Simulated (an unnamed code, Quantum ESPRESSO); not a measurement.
## Ru (P6_3/mmc): electron–phonon coupling with Quantum ESPRESSO

Wanted: phonons, linewidths and couplings of Ru (P6_3/mmc) from a second program. The first relaxation steps of the session are not shown, so no cell shown is the starting entry, unless a step says so.

Main program and level: the unnamed code and Quantum ESPRESSO 7.5; DFT PBE, scalar-relativistic, plane waves, PAW, in the first sound run; inputs show where later runs differ.

Report form: the programs' logs are mostly left out.

**1. The cell after earlier relaxation steps**

The structure is hexagonal, space group P6_3/mmc (No. 194). Conventional cell: a = 2.720 Å, b = 2.720 Å, c = 4.296 Å, α = 90.00°, β = 90.00°, γ = 120.00°. Nearest to Ru lie 12 Ru at 2.66 to 2.72 Å.

**2. Relaxing tightly for phonons**

Phonons are second derivatives about the minimum, so the remaining forces must be small: the thresholds are tightened. Earlier relaxation steps are not shown.

The input, input.yaml:

```yaml
crystal:
  lattice:
    - [2.7200349949, 0.0, 0.0]
    - [-1.3600174974, 2.3556194047, 0.0]
    - [0.0, 0.0, 4.2959618961]
  atoms:
    - { symbol: Ru, position: [0.3333333333, 0.6666666667, 0.25] }
    - { symbol: Ru, position: [0.6666666667, 0.3333333333, 0.75] }
kpoints:
  mp_grid: { grid: [12, 12, 8] }
hamiltonian:
  xc: pbe
scf:
  occupations: { method: methfessel_paxton, width: 0.2 }
output:
  forces: true
  stress: true
  eigenvalues: true
relax:
  adjacent_minimum: "off"
  f_tol: 0.001
  max_steps: 60
  cell: { stress_tol: 0.01 }
```

Run with:

```bash
dft run input.yaml --threads 4 --pin off --max-ram 8192MiB --backend cpu --events-out ev --progress --plain --runs-dir out
```

Run time: 2 s. Hardware: 4 threads of Intel Xeon Platinum 8559C (Emerald Rapids), shared host; peak memory 0.42 GiB; 6.9 s of CPU time.

Little changed from the start: no atom moved by 0.005 Å and no cell edge by 0.1 %.

Numbers from this step:

```yaml
pressure: 6.58e-4 GPa
volume_per_atom: 13.76 Å³
metallic_on_mesh: yes
gap_on_the_k_mesh: 0 eV
```

The largest force is now zero by symmetry and the largest stress component 0.0011 GPa.

**3. Second program, ground state**

ph.x needs a tightly converged ground state on the same k mesh; the cell is that of the step before.

This step: DFT PBE, scalar-relativistic, plane waves, GBRV ultrasoft pseudopotentials (Quantum ESPRESSO 7.5).

The input, pw.in:

```
 &control
    calculation='scf',
    prefix='x',
    outdir='./tmp',
    pseudo_dir='./pseudo',
    tprnfor=.true.,
    tstress=.true.,
 /
 &system
    ibrav=4,
    celldm(1)=5.13931425,
    celldm(3)=1.57982675,
    nat=2,
    ntyp=1,
    ecutwfc=45.0,
    ecutrho=360.0,
    occupations='smearing',
    smearing='fd',
    degauss=0.00734986,
    nbnd=26,
 /
 &electrons
    conv_thr=1.0d-11,
    mixing_beta=0.5,
 /
ATOMIC_SPECIES
 Ru    101.0700  Ru.upf
ATOMIC_POSITIONS crystal
 Ru     0.333333333   0.666666667   0.250000000
 Ru     0.666666667   0.333333333   0.750000000
K_POINTS automatic
 12 12 8 0 0 0
```

Run with:

```bash
OMP_NUM_THREADS=1 mpirun -n 4 pw.x -nk 4 -in pw.in > pw.x.log
```

This step gave:

```
pressure : -0.332 GPa
```

With these potentials, mesh and smearing the cell is at -0.33 GPa.

**4. Second program, linear response: Fermi–Dirac smearing of 0.1 eV**

ph.x gives each mode's frequency and linewidth; λ of a mode follows from Gaussian double-delta sums over the k mesh, here at four widths.

The input, ph.in:

```
phonons and couplings
 &inputph
    prefix='x',
    outdir='./tmp',
    tr2_ph=1.0d-15,
    fildyn='x.dyn',
    fildvscf='dvscf',
    ldisp=.true.,
    nq1=3,
    nq2=3,
    nq3=2,
    electron_phonon='simple',
    el_ph_ngauss=0,
    el_ph_sigma=0.00734986,
    el_ph_nsigma=4,
    alpha_mix(1)=0.5,
    amass(1)=101.07,
 /
```

Run with:

```bash
OMP_NUM_THREADS=1 mpirun -n 4 ph.x -nk 4 -in ph.in > ph.x.log
```

This step gave:

```
highest frequency, solved or plainly interpolated : 255.8 cm⁻¹
omega log against width                           : 24.3, 23.99, 23.9, 23.84 meV, at widths 0.1 to 0.4 eV
```

As ph.x prints them, no sum rule imposed; at the zone centre the sum is no linewidth. Double-delta sums:

| q1 | q2 | q3 | star | mode | omega (meV) | lambda_q, sigma 0.1 eV | lambda_q, sigma 0.2 eV | lambda_q, sigma 0.3 eV | lambda_q, sigma 0.4 eV | half width at sigma 0.2 (meV) |
| --- | --- | --- | --- | --- | --- | --- | --- | --- | --- | --- |
| 0 | 0 | 0 | 1 | 1 | 0.2026 | 0 | 0 | 0 | 0 | 0 |
| 0 | 0 | 0 | 1 | 2 | 0.2026 | 0 | 0 | 0 | 0 | 0 |
| 0 | 0 | 0 | 1 | 3 | 0.4847 | 0 | 0 | 0 | 0 | 0 |
| 0 | 0 | 0 | 1 | 4 | 23.89 | 0.6025 | 0.3101 | 0.2005 | 0.1444 | 0.4086 |
| 0 | 0 | 0 | 1 | 5 | 23.89 | 0.6025 | 0.3101 | 0.2005 | 0.1444 | 0.4086 |
| 0 | 0 | 0 | 1 | 6 | 31.4 | 0.0993 | 0.0481 | 0.0418 | 0.045 | 0.1096 |
| 0 | 0 | 0.5 | 1 | 1 | 16.91 | 0.0237 | 0.0213 | 0.0278 | 0.0345 | 0.01406 |
| 0 | 0 | 0.5 | 1 | 2 | 16.91 | 0.0237 | 0.0213 | 0.0278 | 0.0345 | 0.01406 |
| 0 | 0 | 0.5 | 1 | 3 | 16.91 | 0.0237 | 0.0213 | 0.0278 | 0.0345 | 0.01406 |
| 0 | 0 | 0.5 | 1 | 4 | 16.91 | 0.0237 | 0.0213 | 0.0278 | 0.0345 | 0.01406 |
| 0 | 0 | 0.5 | 1 | 5 | 25.78 | 0.0525 | 0.0577 | 0.0581 | 0.0536 | 0.08859 |
| 0 | 0 | 0.5 | 1 | 6 | 25.78 | 0.0525 | 0.0577 | 0.0581 | 0.0536 | 0.08859 |
| 0 | 0.3333 | 0 | 6 | 1 | 16.63 | 0.1212 | 0.0813 | 0.0736 | 0.0725 | 0.05194 |
| 0 | 0.3333 | 0 | 6 | 2 | 18.65 | 0.0461 | 0.047 | 0.0534 | 0.057 | 0.03772 |
| 0 | 0.3333 | 0 | 6 | 3 | 25.51 | 0.0381 | 0.0845 | 0.1204 | 0.1354 | 0.1269 |
| 0 | 0.3333 | 0 | 6 | 4 | 26.85 | 0.1024 | 0.0681 | 0.0655 | 0.0666 | 0.1133 |
| 0 | 0.3333 | 0 | 6 | 5 | 26.88 | 0.0203 | 0.0224 | 0.0288 | 0.0362 | 0.03739 |
| 0 | 0.3333 | 0 | 6 | 6 | 29 | 0.1764 | 0.1158 | 0.1044 | 0.0982 | 0.2248 |
| 0 | 0.3333 | 0.5 | 6 | 1 | 20.32 | 0.1218 | 0.0849 | 0.0944 | 0.1006 | 0.08089 |
| 0 | 0.3333 | 0.5 | 6 | 2 | 20.32 | 0.1218 | 0.0849 | 0.0944 | 0.1006 | 0.08089 |
| 0 | 0.3333 | 0.5 | 6 | 3 | 22.92 | 0.0635 | 0.0423 | 0.0436 | 0.0469 | 0.05128 |
| 0 | 0.3333 | 0.5 | 6 | 4 | 22.92 | 0.0635 | 0.0423 | 0.0436 | 0.0469 | 0.05128 |
| 0 | 0.3333 | 0.5 | 6 | 5 | 31.68 | 0.047 | 0.0319 | 0.0381 | 0.0417 | 0.0739 |
| 0 | 0.3333 | 0.5 | 6 | 6 | 31.68 | 0.047 | 0.0319 | 0.0381 | 0.0417 | 0.0739 |
| 0.3333 | 0.3333 | 0 | 2 | 1 | 21.65 | 0.0086 | 0.0533 | 0.0917 | 0.1257 | 0.05761 |
| 0.3333 | 0.3333 | 0 | 2 | 2 | 21.65 | 0.0086 | 0.0533 | 0.0917 | 0.1257 | 0.05761 |
| 0.3333 | 0.3333 | 0 | 2 | 3 | 25.33 | 0.2591 | 0.1558 | 0.1369 | 0.1287 | 0.2309 |
| 0.3333 | 0.3333 | 0 | 2 | 4 | 25.33 | 0.2591 | 0.1558 | 0.1369 | 0.1287 | 0.2309 |
| 0.3333 | 0.3333 | 0 | 2 | 5 | 25.61 | 8.00e-4 | 0.0239 | 0.0691 | 0.0967 | 0.03623 |
| 0.3333 | 0.3333 | 0 | 2 | 6 | 31.71 | 0.3399 | 0.1601 | 0.1076 | 0.085 | 0.3718 |
| 0.3333 | 0.3333 | 0.5 | 2 | 1 | 21.27 | 0.0947 | 0.1312 | 0.1197 | 0.1099 | 0.1371 |
| 0.3333 | 0.3333 | 0.5 | 2 | 2 | 21.27 | 0.0947 | 0.1312 | 0.1197 | 0.1099 | 0.1371 |
| 0.3333 | 0.3333 | 0.5 | 2 | 3 | 28.81 | 0.0623 | 0.0642 | 0.0733 | 0.0809 | 0.1231 |
| 0.3333 | 0.3333 | 0.5 | 2 | 4 | 28.81 | 0.0623 | 0.0642 | 0.0733 | 0.0809 | 0.1231 |
| 0.3333 | 0.3333 | 0.5 | 2 | 5 | 28.91 | 0.071 | 0.0598 | 0.0612 | 0.0662 | 0.1154 |
| 0.3333 | 0.3333 | 0.5 | 2 | 6 | 28.91 | 0.071 | 0.0598 | 0.0612 | 0.0662 | 0.1154 |

Mean over the q mesh without its centre; few wavevectors enter, so none of the widths can be taken as converged. Table of coupling constant λ, lambda by Gaussian width:

```
Gaussian width (eV)  coupling constant λ, lambda
              0.100                        0.510
              0.200                        0.403
              0.300                        0.429
              0.400                        0.454
```

λ runs from 0.510 at 0.1 eV to 0.454 at 0.4 eV.

**5. Ground state with pw.x**

This step: DFT PBE, scalar-relativistic, plane waves, PseudoDojo norm-conserving pseudopotentials (Quantum ESPRESSO 7.5).

Edit pw.in of step 3 so:

```diff
@@ -14,4 +14,4 @@
     ntyp=1,
-    ecutwfc=45.0,
-    ecutrho=360.0,
+    ecutwfc=84.0,
+    ecutrho=336.0,
     occupations='smearing',
@@ -31,2 +31,2 @@
 K_POINTS automatic
- 12 12 8 0 0 0
+ 10 10 5 0 0 0
```

Run with:

```bash
OMP_NUM_THREADS=1 mpirun -n 4 pw.x -nk 4 -in pw.in > pw.x.log
```

This step gave:

* pressure: 0.899 GPa

With these potentials, mesh and smearing the cell is at 0.90 GPa.

**6. Second program, linear response: Fermi–Dirac smearing of 0.1 eV (run 2)**

Edit ph.in of step 4 so:

```diff
@@ -8,5 +8,5 @@
     ldisp=.true.,
-    nq1=3,
-    nq2=3,
-    nq3=2,
+    nq1=2,
+    nq2=2,
+    nq3=1,
     electron_phonon='simple',
```

Run with:

```bash
OMP_NUM_THREADS=1 mpirun -n 4 ph.x -nk 4 -in ph.in > ph.x.log
```

Numbers from this step:

| Item | Value |
| --- | --- |
| highest frequency, solved or plainly interpolated | 240.5 cm⁻¹ |
| omega log against width | 23.49, 23.14, 23.1, 22.96 meV, at widths 0.1 to 0.4 eV |

As ph.x prints them, no sum rule imposed; at the zone centre the sum is no linewidth. Double-delta sums:

```csv
q1,q2,q3,star,mode,omega (meV),"lambda_q, sigma 0.1 eV","lambda_q, sigma 0.2 eV","lambda_q, sigma 0.3 eV","lambda_q, sigma 0.4 eV",half width at sigma 0.2 (meV)
0,0,0,1,1,0.4476,0,0,0,0,4.14e-5
0,0,0,1,2,0.4476,0,0,0,0,4.14e-5
0,0,0,1,3,0.4852,0,0,0,0,0
0,0,0,1,4,23.75,0.5299,0.2973,0.2099,0.1608,0.5921
0,0,0,1,5,23.75,0.5299,0.2973,0.2099,0.1608,0.5921
0,0,0,1,6,29.82,0.2596,0.2012,0.1382,0.0962,0.6318
0,0.5,0,3,1,16.59,0.0458,0.0907,0.0917,0.097,0.08821
0,0.5,0,3,2,21.1,0.062,0.0717,0.0623,0.0597,0.1127
0,0.5,0,3,3,21.71,0.2727,0.1654,0.1458,0.1514,0.2752
0,0.5,0,3,4,25.15,0.1534,0.193,0.2051,0.2027,0.4309
0,0.5,0,3,5,25.76,0.0771,0.1336,0.1296,0.1255,0.3131
0,0.5,0,3,6,26.03,0.257,0.1436,0.1137,0.0972,0.3434
```

Mean over the q mesh without its centre; few wavevectors enter, so none of the widths can be taken as converged. Coupling constant λ, lambda against Gaussian width:

```csv
Gaussian width (eV),"coupling constant λ, lambda"
0.100,0.868
0.200,0.798
0.300,0.748
0.400,0.734
```

λ runs from 0.868 at 0.1 eV to 0.734 at 0.4 eV.

**7. What came out**

| Property | Result |
| --- | --- |
| phonon run of the rows without a label of their own | PBE, q 2×2×1, k 10×10×5 |
| coupling λ by Gaussian sums at 0.2 eV, Quantum ESPRESSO, GBRV, cutoff 612 eV, q 3×3×2, k 12×12×8 | 0.403 |
| coupling λ by Gaussian sums at 0.2 eV, Quantum ESPRESSO, PseudoDojo, cutoff 1143 eV, q 2×2×1, k 10×10×5 | 0.798 |

**Reading.** Under gradient-corrected functionals ph.x can misplace modes where the density is low; no frozen-phonon run checks these frequencies. In the last run that gave them, λ from the Gaussian sums is steady within 18 % between widths of 0.1 and 0.4 eV; these sums hold few wavevectors and leave out the zone centre.

[Logs are printed without paths, hosts, clocks, repeated set-up lines and the standing remarks that a program may print on its own settings, such as how far it seeks lower states.]

[Hosts, paths, dates, database ids (printed as entryN), source tags and the programs' standing remarks are cut or masked in the printed files.]
